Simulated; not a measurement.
# Magnetic state of EuZnGe from several starts

Does EuZnGe prefer parallel or opposed moments?

Main program and level: unnamed code; PBE with U = 6 eV on Eu f; plane-wave spin-polarised DFT, collinear, PAW, self-consistent single point; PAW set soft_1.

### 1. The structure

Symmetry: P6_3/mmc, No. 194, hexagonal system. Conventional cell: a = 4.280 Å, b = 4.280 Å, c = 8.662 Å, α = 90.00°, β = 90.00°, γ = 120.00°. Nearest to Eu lie 6 Zn at 3.29 Å and 6 Ge at 3.29 Å. Zn has 3 Ge at 2.47 Å and 6 Eu at 3.29 Å nearest. Nearest to Ge lie 3 Zn at 2.47 Å and 6 Eu at 3.29 Å. Farther neighbours are not listed.

### 2. Order 1, typed as ferro ++

The first start has every moment pointing the same way.

The input, input.yaml:

```yaml
crystal:
  lattice:
    - [4.2801082499, 0.0, 0.0]
    - [-2.140054125, 3.7066824754, 0.0]
    - [0.0, 0.0, 8.66232078]
  atoms:
    - { symbol: Eu, position: [0.0, 0.0, 0.5], spin: 7.0 }
    - { symbol: Eu, position: [0.0, 0.0, 0.0], spin: 7.0 }
    - { symbol: Zn, position: [0.66666667, 0.33333333, 0.75] }
    - { symbol: Zn, position: [0.33333333, 0.66666667, 0.25] }
    - { symbol: Ge, position: [0.66666667, 0.33333333, 0.25] }
    - { symbol: Ge, position: [0.33333333, 0.66666667, 0.75] }
magnetization:
  spin_polarized: true
kpoints:
  mp_grid: { grid: [8, 8, 4] }
hamiltonian:
  xc: pbe
  hubbard:
    sites: [{ species: Eu, l: f, u_eff: 6.0 }]
    projectors: ortho-atomic
  pseudopotentials: { kind: paw, paw: { folder: soft_1 } }
scf:
  occupations: { method: fermi_dirac, width: 0.05 }
  lower_state_search: "off"
checkpoint:
  write: ground.run
  compress: false
  write_wavefunctions: false
  write_every: 100000
```

Run with:

```sh
> dft run input.yaml --threads 4 --pin off --max-ram 15360MiB --backend cpu --events-out ev --progress --plain --runs-dir out
```

Numbers of over 12 decimals in the logs are rounded to 6 here.

What it wrote:

```text
Engine: dft, x86_64-unknown-linux-gnu
Pseudopotentials: kind: paw
Pseudopotential: Eu, paw, valence charge 17, recommended cutoff 420 eV (normal), soft_1/Eu.paw
Pseudopotential: Zn, paw, valence charge 12, recommended cutoff 420 eV (normal), soft_1/Zn.paw
Pseudopotential: Ge, paw, valence charge 14, recommended cutoff 420 eV (normal), soft_1/Ge.paw
Functional definition: PBE
  parameter kappa = 0.804
  parameter beta = 0.066725
  exchange = pbe_x(kappa = kappa, mu = beta*pi^2/3)
  correlation = pbe_c(beta = beta)
Crystal: 6 atoms, lattice volume = 137.428 Å³
Basis set: ecut = 420 eV, 2663 PW (Γ)
Bands: 60, of which v1, the nominal top of the filled ones, is band 43 counted from 1 (42 counted from 0)
Symmetry: 24 space group operations
Space group: P63/mmc (ITA 194), of the structure as read, at distance tolerance 5.2e-5 Å
Magnetic group: BNS 194.263 (UNI 1493), of the structure as read, at distance tolerance 5.2e-5 Å
k-points: 30 of 256
Non-local potential: Eu, projectors of the file, l = 0: 3, l = 1: 2, l = 2: 2, l = 3: 3
Non-local potential: Zn, projectors of the file, l = 0: 2, l = 1: 2, l = 2: 3, l = 3: 1
Non-local potential: Ge, projectors of the file, l = 0: 2, l = 1: 2, l = 2: 3, l = 3: 1
PAW form: soft (Blöchl's): semilocal exchange-correlation on the pseudo side does not see the compensation charge
PAW one-centre angular grid: Eu, 590 points (default); XC on 64 Gauss nodes
PAW one-centre angular grid: Zn, 590 points (default); XC on 64 Gauss nodes
PAW one-centre angular grid: Ge, 590 points (default); XC on 64 Gauss nodes
Initial density: superposition of atomic densities (chi_scale 0.1, normalization cell)
Starting moments: Σ|m| = 14 μB on 2 of 6 sites
Initial wavefunctions: pseudopotential atomic-orbital guess
Functional: x = pbe(κ = 0.804, μ = 0.219515), c = pbe(β = 0.066725)
SCF iter   1: F=—  HF=-32761.578444 eV  |F-HF|=—  |Δ(HF+E_count)|=         —  Δρ=2.24e-1 (↑2.24e-1 ↓1.66e-1)  dr2=8.37e0  dr2_m=4.68e1  M=14.480 μB ∫|m|=14.895 μB  β_m=1.00  ethr=3.10e-3  ⟨swp⟩=6.2  Hψ=14436  notcnv=0  defer=1
preconditioner: auto → Kerker (q_TF=auto, 2.523 Å⁻¹)  [metal: Δε(μ)=0.009 eV  Ē_g=15.168 eV  σ=0.050 eV  W_gap=0.05  n_scr=36 (ndim 8)  ℏωp=28.7 eV  f_vac=0.000  D(μ)=2.41/eV (n_scr^D=10)]
spin=Collinear: Kerker preconditioning applied to the charge; magnetization (m = ρ↑ − ρ↓) channel mixes plain (no charge-response kernel on spin).
SCF iter   2: F=—  HF=-32749.519512 eV  |F-HF|=—  |Δ(HF+E_count)|=    1.21e1  Δρ=4.16e-2 (↑4.16e-2 ↓1.83e-2)  dr2=2.33e0  dr2_m=8.49e-1  M=14.133 μB ∫|m|=14.554 μB  β_m=1.00  ethr=3.10e-3  ⟨swp⟩=3.7  Hψ=9185  notcnv=0  defer=366
SCF iter   3: F=—  HF=-32753.638727 eV  |F-HF|=—  |Δ(HF+E_count)|=    4.12e0  Δρ=1.22e-2 (↑1.22e-2 ↓7.85e-3)  dr2=6.77e-1  dr2_m=2.02e-2  M=14.086 μB ∫|m|=14.446 μB  β_m=1.00  ethr=2.71e-3  ⟨swp⟩=3.6  Hψ=7267  notcnv=0  defer=366
SCF iter   4: F=—  HF=-32758.534083 eV  |F-HF|=—  |Δ(HF+E_count)|=    4.90e0  Δρ=9.17e-3 (↑9.17e-3 ↓4.12e-3)  dr2=6.48e-2  dr2_m=3.07e-2  M=14.084 μB ∫|m|=14.407 μB  β_m=0.30  ethr=7.88e-4  ⟨swp⟩=4.5  Hψ=8362  notcnv=0  defer=372
SCF iter   5: F=—  HF=-32761.977098 eV  |F-HF|=—  |Δ(HF+E_count)|=    3.44e0  Δρ=5.01e-3 (↑2.52e-3 ↓5.01e-3)  dr2=3.66e-2  dr2_m=1.01e-2  M=14.097 μB ∫|m|=14.413 μB  β_m=1.00  ethr=7.54e-5  ⟨swp⟩=2.9  Hψ=8692  notcnv=0  defer=360
SCF iter   6: F=—  HF=-32763.247128 eV  |F-HF|=—  |Δ(HF+E_count)|=    1.27e0  Δρ=2.80e-3 (↑2.69e-3 ↓2.80e-3)  dr2=2.37e-2  dr2_m=1.71e-3  M=14.099 μB ∫|m|=14.408 μB  β_m=1.00  ethr=4.25e-5  ⟨swp⟩=3.0  Hψ=7042  notcnv=0  defer=360
SCF iter   7: F=—  HF=-32764.128694 eV  |F-HF|=—  |Δ(HF+E_count)|=   8.82e-1  Δρ=1.04e-2 (↑1.04e-2 ↓1.13e-3)  dr2=1.28e-1  dr2_m=3.44e-2  M=14.080 μB ∫|m|=14.383 μB  β_m=0.30  ethr=2.76e-5  ⟨swp⟩=4.1  Hψ=8800  notcnv=0  defer=360
SCF iter   8: F=—  HF=-32764.340546 eV  |F-HF|=—  |Δ(HF+E_count)|=   2.12e-1  Δρ=9.03e-4 (↑8.69e-4 ↓9.03e-4)  dr2=1.11e-3  dr2_m=6.31e-4  M=14.099 μB ∫|m|=14.411 μB  β_m=1.00  ethr=2.76e-5  ⟨swp⟩=3.0  Hψ=7388  notcnv=0  defer=360
SCF iter   9: F=—  HF=-32764.486398 eV  |F-HF|=—  |Δ(HF+E_count)|=   1.46e-1  Δρ=2.16e-3 (↑2.16e-3 ↓3.65e-4)  dr2=5.92e-3  dr2_m=1.49e-3  M=14.098 μB ∫|m|=14.411 μB  β_m=0.30  ethr=1.29e-6  ⟨swp⟩=2.8  Hψ=8423  notcnv=0  defer=360
SCF iter  10: F=—  HF=-32764.548273 eV  |F-HF|=—  |Δ(HF+E_count)|=   6.19e-2  Δρ=3.91e-4 (↑2.19e-4 ↓3.91e-4)  dr2=1.33e-4  dr2_m=7.09e-5  M=14.102 μB ∫|m|=14.416 μB  β_m=1.00  ethr=1.29e-6  ⟨swp⟩=2.5  Hψ=6719  notcnv=0  defer=360
SCF iter  11: F=—  HF=-32764.582791 eV  |F-HF|=—  |Δ(HF+E_count)|=   3.45e-2  Δρ=7.04e-4 (↑7.04e-4 ↓8.33e-5)  dr2=4.64e-4  dr2_m=1.85e-4  M=14.101 μB ∫|m|=14.415 μB  β_m=0.30  ethr=1.54e-7  ⟨swp⟩=3.0  Hψ=7461  notcnv=0  defer=360
SCF iter  12: F=—  HF=-32764.598286 eV  |F-HF|=—  |Δ(HF+E_count)|=   1.55e-2  Δρ=2.19e-4 (↑2.19e-4 ↓1.38e-4)  dr2=1.08e-5  dr2_m=3.86e-5  M=14.102 μB ∫|m|=14.416 μB  β_m=0.30  ethr=1.54e-7  ⟨swp⟩=2.2  Hψ=5948  notcnv=0  defer=360
Mixer restart at iter 12: flushing history
spin-set hold released at iteration 12 (settled: charge residual and site-moment steps within their bounds): the magnetisation degrees of freedom join the quasi-Newton model from the next iteration; the mixer history was flushed
SCF iter  13: F=—  HF=-32764.606299 eV  |F-HF|=—  |Δ(HF+E_count)|=   8.01e-3  Δρ=1.64e-4 (↑1.11e-4 ↓1.64e-4)  dr2=8.00e-6  dr2_m=2.20e-5  M=14.102 μB ∫|m|=14.416 μB  β_m=0.65  ethr=1.26e-8  ⟨swp⟩=2.8  Hψ=7461  notcnv=0  defer=360
SCF iter  14: F=—  HF=-32764.614624 eV  |F-HF|=—  |Δ(HF+E_count)|=   8.32e-3  Δρ=4.77e-4 (↑4.77e-4 ↓7.05e-5)  dr2=1.92e-4  dr2_m=9.21e-5  M=14.101 μB ∫|m|=14.413 μB  β_m=0.50  ethr=9.30e-9  ⟨swp⟩=3.1  Hψ=9026  notcnv=0  defer=360
SCF iter  15: F=—  HF=-32764.614512 eV  |F-HF|=—  |Δ(HF+E_count)|=   1.12e-4  Δρ=1.14e-4 (↑1.14e-4 ↓6.96e-5)  dr2=2.79e-6  dr2_m=1.06e-5  M=14.102 μB ∫|m|=14.415 μB  β_m=0.75  ethr=9.30e-9  ⟨swp⟩=2.6  Hψ=6600  notcnv=0  defer=360
SCF iter  16: F=—  HF=-32764.614518 eV  |F-HF|=—  |Δ(HF+E_count)|=   6.29e-6  Δρ=4.98e-5 (↑4.98e-5 ↓1.79e-5)  dr2=1.54e-6  dr2_m=1.40e-6  M=14.102 μB ∫|m|=14.415 μB  β_m=0.88  ethr=3.24e-9  ⟨swp⟩=2.1  Hψ=5666  notcnv=0  defer=360
SCF iter  17: F=—  HF=-32764.614518 eV  |F-HF|=—  |Δ(HF+E_count)|=   1.97e-8  Δρ=5.98e-6 (↑5.81e-6 ↓5.98e-6)  dr2=1.24e-7  dr2_m=5.35e-10  M=14.102 μB ∫|m|=14.415 μB  β_m=0.80  ethr=1.79e-9  ⟨swp⟩=2.1  Hψ=5185  notcnv=0  defer=360
SCF iter  18: F=-32764.614518 eV  HF=-32764.614518 eV  |F-HF|=5.26e-8  |Δ(HF+E_count)|=   2.05e-8  Δρ=2.65e-6 (↑2.54e-6 ↓2.65e-6)  dr2=4.86e-8  dr2_m=6.22e-10  M=14.102 μB ∫|m|=14.415 μB  ethr=1.16e-10  ⟨swp⟩=14.3  Hψ=15953  notcnv=0
SCF 1 converged in 18 iterations: F = -32764.614518 eV  dr2 = 4.86e-8
  greatest PAW one-centre occupation: 1.001 electrons in one spin orbital (limit 2), on the Eu atom at site 1 (counted from 0), in its partial waves of l = 0
SCF converged after 18 iterations
Magnetization: 14.1022 μB (50.0511 up, 35.9489 down)
Absolute magnetization: 14.4154 μB (∫|ρ↑−ρ↓|, with the PAW one-centre terms)
Spin contamination: 0.0692 ħ² per cell (⟨S²⟩ above its minimum at these occupations)
Per-site moments (μB) at R_I (Å): [(6.926356, 1.355374), (6.926356, 1.355374), (-0.00178125, 1.019338), (-0.00178125, 1.019338), (-0.042185, 1.019338), (-0.042185, 1.019338)]
Free energy (F): -32764.614518 eV
Harris-Foulkes:  -32764.614518 eV  (|F-HF|=5.26e-8)
Internal energy: -32764.599784 eV  (E = F + TS)
E sigma→0 (E₀):  -32764.607151 eV
Entropy (-TS):   -0.014735 eV (-2.456 meV/atom)
Fermi energy:    10.542785 eV
--- Per-component energies (eV) ---
  E_band       = -168.329898
  E_kinetic    = 1069.240602
  E_local      = -12056.298588  (includes V_loc(G=0)·N_el)
  E_nonlocal   = 3427.575328
  E_hartree    = 5064.283388
  E_xc         = -594.990682
  E_vxc        = -576.806018  (∫ρ·V_xc dr)
  E_hubbard    = 0.381693  (on-site DFT+U / exact-exchange correction)
  E_vhub       = -40.956252  (the Hubbard potential's part of the band-sum identity)
  E_paw        = -20754.980397  (= ΣΔE_a)
  E_vpaw       = -2119.640387  (= ΣTr[D̂ρ^β])
  E_aug_tail   = -0.000466  (compensation charges beyond the density's cutoff)
  E_ewald      = -8919.810663
  E_smearing   = -0.014735  (= −TS)
  E_closure    = -0.000000  (closes the sum)
  Σ components = -32764.614518   (vs F -32764.614518, Δ=0.00e0)
Occupation matrices written to <dir>
```

It took 8.1 s on 4 threads of Intel Xeon 6975P-C (Granite Rapids), shared host; peak memory 0.86 GiB.

In the SCF lines HF is the Harris–Foulkes energy and dr2 the Hartree energy of the density residual, in eV; the loop may stop once dr2 is under the threshold and the program's other checks hold. Hψ counts applications of the Hamiltonian.

Site moment by atom:

```csv
atom,site moment (μB)
Eu1,6.93
Eu2,6.93
Zn3,0.00
Zn4,0.00
Ge5,-0.04
Ge6,-0.04
```

The run ends ferromagnetic, with moments up to 6.93 μB.

### 3. Run 2 (antiferro +−)

Opposed moments come next; the k mesh has the same density, so that energies compare.

input.yaml, as its differences from that of step 2:

```diff
@@ -7,3 +7,3 @@
     - { symbol: Eu, position: [0.0, 0.0, 0.5], spin: 7.0 }
-    - { symbol: Eu, position: [0.0, 0.0, 0.0], spin: 7.0 }
+    - { symbol: Eu, position: [0.0, 0.0, 0.0], spin: -7.0 }
     - { symbol: Zn, position: [0.66666667, 0.33333333, 0.75] }
```

What it wrote:

```text
[...]
Crystal: 6 atoms, lattice volume = 137.428 Å³
Basis set: ecut = 420 eV, 2663 PW (Γ)
Bands: 60, of which v1, the nominal top of the filled ones, is band 43 counted from 1 (42 counted from 0)
Symmetry: 12 space group operations
[...]
k-points: 35 of 256
[...]
Starting moments: Σ|m| = 14 μB on 2 of 6 sites
Starting magnetic order: altermagnet, g-wave, bulk spin-momentum locking; spin-degenerate planes through Γ normal to [0 0 1], [1 -1 0], [1 2 0], [2 1 0] of the run's lattice
[...]
SCF iter   1: F=—  HF=-32761.715129 eV  |F-HF|=—  |Δ(HF+E_count)|=         —  Δρ=1.97e-1 (↑1.97e-1 ↓1.97e-1)  dr2=8.43e0  dr2_m=4.68e1  M=-0.000 μB ∫|m|=15.103 μB  β_m=1.00  ethr=3.10e-3  ⟨swp⟩=6.0  Hψ=17656  notcnv=0  defer=24
[...]
SCF iter   2: F=—  HF=-32749.509824 eV  |F-HF|=—  |Δ(HF+E_count)|=    1.22e1  Δρ=3.20e-2 (↑3.20e-2 ↓3.20e-2)  dr2=2.34e0  dr2_m=8.42e-1  M=-0.000 μB ∫|m|=14.684 μB  β_m=1.00  ethr=3.10e-3  ⟨swp⟩=3.0  Hψ=11938  notcnv=0  defer=612
[...]
spin=Collinear: Resta preconditioning applied to the charge; magnetization (m = ρ↑ − ρ↓) channel mixes plain (no charge-response kernel on spin).
SCF iter   3: F=—  HF=-32753.595336 eV  |F-HF|=—  |Δ(HF+E_count)|=    4.09e0  Δρ=9.82e-3 (↑9.82e-3 ↓9.82e-3)  dr2=5.99e-1  dr2_m=1.88e-2  M=-0.000 μB ∫|m|=14.511 μB  β_m=1.00  ethr=2.72e-3  ⟨swp⟩=2.3  Hψ=8442  notcnv=0  defer=622
[...]
SCF iter  16: F=-32764.608146 eV  HF=-32764.608146 eV  |F-HF|=2.37e-9  |Δ(HF+E_count)|=   2.46e-7  Δρ=1.91e-6 (↑1.91e-6 ↓1.91e-6)  dr2=1.37e-8  dr2_m=9.36e-10  M=-0.000 μB ∫|m|=14.381 μB  ethr=1.16e-10  ⟨swp⟩=14.8  Hψ=23732  notcnv=0
SCF 1 converged in 16 iterations: F = -32764.608146 eV  dr2 = 1.37e-8
[...]
SCF converged after 16 iterations
Magnetization: -0.0000 μB (43.0000 up, 43.0000 down)
Absolute magnetization: 14.3829 μB (∫|ρ↑−ρ↓|, with the PAW one-centre terms)
[...]
Per-site moments (μB) at R_I (Å): [(6.936956, 1.355374), (-6.936956, 1.355374), (8.311174701446844e-11, 1.019338), (8.31121534248195e-11, 1.019338), (-3.4786510530689965e-9, 1.019338), (-3.4786505750043385e-9, 1.019338)]
Free energy (F): -32764.608146 eV
[...]
Internal energy: -32764.596045 eV  (E = F + TS)
E sigma→0 (E₀):  -32764.602095 eV
Entropy (-TS):   -0.012101 eV (-2.017 meV/atom)
Fermi energy:    10.610890 eV
[...]
Occupation matrices written to <dir>
```

The job ended after 7.6 s (4 threads; peak memory 0.94 GiB; 29 s of CPU time).

Site moment by atom:

```csv
atom,site moment (μB)
Eu1,6.94
Eu2,-6.94
Zn3,0.00
Zn4,0.00
Ge5,0.00
Ge6,0.00
```

The run ends antiferromagnetic, with moments up to 6.94 μB, 1.06 meV an atom above the first run in free energy.

### 4. Start 3: antiferro q=(0,1/2,0) +−+−

Wavevectors q are in fractions of the reciprocal vectors of the first cell as typed.

The cell is doubled to 12 atoms to hold this order.

input.yaml, the sections that differ from step 3:

```yaml
crystal:
  lattice:
    - [4.2801082499, 0.0, 0.0]
    - [-4.28010825, 7.4133649508, 0.0]
    - [0.0, 0.0, 8.66232078]
  atoms:
    - { symbol: Eu, position: [0.0, 0.0, 0.5], spin: 7.0 }
    - { symbol: Eu, position: [0.0, 0.5, 0.5], spin: -7.0 }
    - { symbol: Eu, position: [0.0, 0.0, 0.0], spin: 7.0 }
    - { symbol: Eu, position: [0.0, 0.5, 0.0], spin: -7.0 }
    - { symbol: Zn, position: [0.66666667, 0.166666665, 0.75] }
    - { symbol: Zn, position: [0.66666667, 0.666666665, 0.75] }
    - { symbol: Zn, position: [0.33333333, 0.333333335, 0.25] }
    - { symbol: Zn, position: [0.33333333, 0.833333335, 0.25] }
    - { symbol: Ge, position: [0.66666667, 0.166666665, 0.25] }
    - { symbol: Ge, position: [0.66666667, 0.666666665, 0.25] }
    - { symbol: Ge, position: [0.33333333, 0.333333335, 0.75] }
    - { symbol: Ge, position: [0.33333333, 0.833333335, 0.75] }
kpoints:
  mp_grid: { grid: [8, 4, 4] }
# magnetization, hamiltonian, scf, checkpoint: as in step 3
```

What it wrote:

```text
[...]
Crystal: 12 atoms, lattice volume = 274.855 Å³
Basis set: ecut = 420 eV, 5363 PW (Γ)
Bands: 120, of which v1, the nominal top of the filled ones, is band 86 counted from 1 (85 counted from 0)
Symmetry: 8 space group operations
[...]
k-points: 39 of 128
[...]
Starting moments: Σ|m| = 28 μB on 4 of 12 sites
[...]
Free energy (F): -65529.217302 eV
[...]
Internal energy: -65529.192131 eV  (E = F + TS)
E sigma→0 (E₀):  -65529.204716 eV
Entropy (-TS):   -0.025172 eV (-2.098 meV/atom)
Fermi energy:    10.607582 eV
[...]
Occupation matrices written to <dir>
[key lines of the parts left out:]
SCF converged after 19 iterations
Magnetization: 0.0000 μB (86.0000 up, 86.0000 down)
```

Elapsed: 20 s, on 4 threads; peak memory 2.5 GiB.

Site moment by atom:

```csv
atom,site moment (μB)
Eu1,6.93
Eu2,-6.93
Eu3,6.93
Eu4,-6.93
Zn5,0.01
Zn6,-0.01
Zn7,-0.01
Zn8,0.01
Ge9,-0.01
Ge10,0.01
Ge11,0.01
Ge12,-0.01
```

The run ends antiferromagnetic, with moments up to 6.93 μB, 0.978 meV an atom above the first run in free energy.

(Part 1 of 2 ends here.)

[Logs and program files are shortened in this print: banners, set-up blocks, solver, clock and traceback lines can be left out without a mark of their own.]

[Logs are printed without paths, hosts, clocks, repeated set-up lines and the standing remarks that a program may print on its own settings, such as how far it seeks lower states.]

[Hosts, paths, dates, database ids (printed as entryN), source tags and the programs' standing remarks are cut or masked in the printed files.]

[Where a cell is said to come from a database of computed structures, the database is the Materials Project.]
